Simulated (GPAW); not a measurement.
The Se K edge of atom 1 in Cu2Se (Fm-3m), with 8 Cu at 2.51 Å (cubic, site symmetry m-3m), was computed in 2 ways: excited-electron core hole (neutral cell) and no core hole. Program and functional: GPAW, LDA, Gaussian full width 2.33 eV up to 4 eV, rising linearly to 3.5 eV at 25 eV; cells of 3 and 12 atoms (the run without a hole in the smaller).

Each run is counted from its own lowest empty level or Fermi level and scaled to a mean of 1 over its first 20 eV.

| E (eV) | run 1 | run 2 |
| --- | --- | --- |
| -2.0 | 0.02 | 0.01 |
| -1.5 | 0.06 | 0.02 |
| -1.0 | 0.13 | 0.06 |
| -0.5 | 0.27 | 0.13 |
| 0.0 | 0.44 | 0.24 |
| 0.5 | 0.63 | 0.38 |
| 1.0 | 0.81 | 0.51 |
| 1.5 | 1.00 | 0.62 |
| 2.0 | 1.22 | 0.72 |
| 2.5 | 1.46 | 0.85 |
| 3.0 | 1.70 | 1.06 |
| 3.5 | 1.87 | 1.34 |
| 4.0 | 1.95 | 1.61 |
| 4.5 | 1.93 | 1.77 |
| 5.0 | 1.83 | 1.82 |
| 5.5 | 1.68 | 1.80 |
| 6.0 | 1.48 | 1.76 |
| 6.5 | 1.27 | 1.68 |
| 7.0 | 1.07 | 1.57 |
| 7.5 | 0.91 | 1.45 |
| 8.0 | 0.79 | 1.31 |
| 8.5 | 0.69 | 1.15 |
| 9.0 | 0.62 | 1.00 |
| 9.5 | 0.57 | 0.86 |
| 10.0 | 0.57 | 0.75 |
| 10.5 | 0.63 | 0.66 |
| 11.0 | 0.72 | 0.62 |
| 11.5 | 0.82 | 0.65 |
| 12.0 | 0.91 | 0.73 |
| 12.5 | 0.96 | 0.83 |
| 13.0 | 0.98 | 0.93 |
| 13.5 | 0.97 | 0.98 |
| 14.0 | 0.94 | 0.99 |
| 14.5 | 0.89 | 0.97 |
| 15.0 | 0.83 | 0.94 |
| 15.5 | 0.77 | 0.92 |
| 16.0 | 0.73 | 0.89 |
| 16.5 | 0.71 | 0.85 |
| 17.0 | 0.71 | 0.80 |
| 17.5 | 0.71 | 0.75 |
| 18.0 | 0.72 | 0.70 |
| 18.5 | 0.72 | 0.68 |
| 19.0 | 0.73 | 0.68 |
| 19.5 | 0.73 | 0.70 |
| 20.0 | 0.75 | 0.72 |
| 20.5 | 0.76 | 0.74 |
| 21.0 | 0.78 | 0.74 |
| 21.5 | 0.79 | 0.74 |
| 22.0 | 0.80 | 0.75 |
| 22.5 | 0.81 | 0.75 |
| 23.0 | 0.83 | 0.77 |
| 23.5 | 0.84 | 0.80 |
| 24.0 | 0.84 | 0.83 |
| 24.5 | 0.82 | 0.85 |
| 25.0 | 0.80 | 0.85 |
| 25.5 | 0.76 | 0.83 |
| 26.0 | 0.72 | 0.78 |
| 26.5 | 0.69 | 0.72 |
| 27.0 | 0.68 | 0.66 |
| 27.5 | 0.69 | 0.63 |
| 28.0 | 0.72 | 0.62 |
| 28.5 | 0.76 | 0.64 |
| 29.0 | 0.81 | 0.69 |
| 29.5 | 0.86 | 0.74 |
| 30.0 | 0.89 | 0.79 |
| 30.5 | 0.91 | 0.82 |
| 31.0 | 0.92 | 0.83 |
| 31.5 | 0.90 | 0.83 |

Q: Which run is which?

Run 1: excited-electron core hole (neutral cell) (area from −2 to 6 eV 8.9, main maxima 4.2 eV (1.95), 13.2 eV (0.98) and 23.8 eV (0.84)). Run 2: no core hole (area from −2 to 6 eV 6.9, main maxima 5.0 eV (1.82), 13.8 eV (0.99) and 24.8 eV (0.85)). With each curve scaled to its own mean, the area from −2 to 6 eV with the hole is 8.9 against 6.9, and the centre of weight from −1 to 20 eV moves by -0.6 eV: the hole pulls the absorber's empty states down.

Measured cost of the runs behind these results (GPAW, LDA, Cu2Se, cutoff 430 eV), all on 4 MPI ranks of Intel Xeon 6975P-C (Granite Rapids), shared host:

| run | atoms | k-mesh | spectrum's k-mesh | empty bands | core hole | wall time |
| --- | --- | --- | --- | --- | --- | --- |
| SCF | 3 | 7×7×7 | – | – | – | 4.6 s |
| core-level spectrum | 3 | 10×10×10 | 8×8×8 | 32 | – | 17 s |
| core-level spectrum | 12 | 4×4×4 | 5×5×5 | 119 | XCH | 35 s |

[Hosts, paths, dates, database ids (printed as entryN), source tags and the programs' standing remarks are cut or masked in the printed files.]

[Lists of maxima count a maximum above −3 eV only where it reaches 4 % of the highest in the window and stands out from its surroundings by 2 % of it (1.5 % where it reaches 55 %); shoulders and weaker maxima are passed over, and of the rest the first, up to two pre-edge ones and the few strongest are named.]
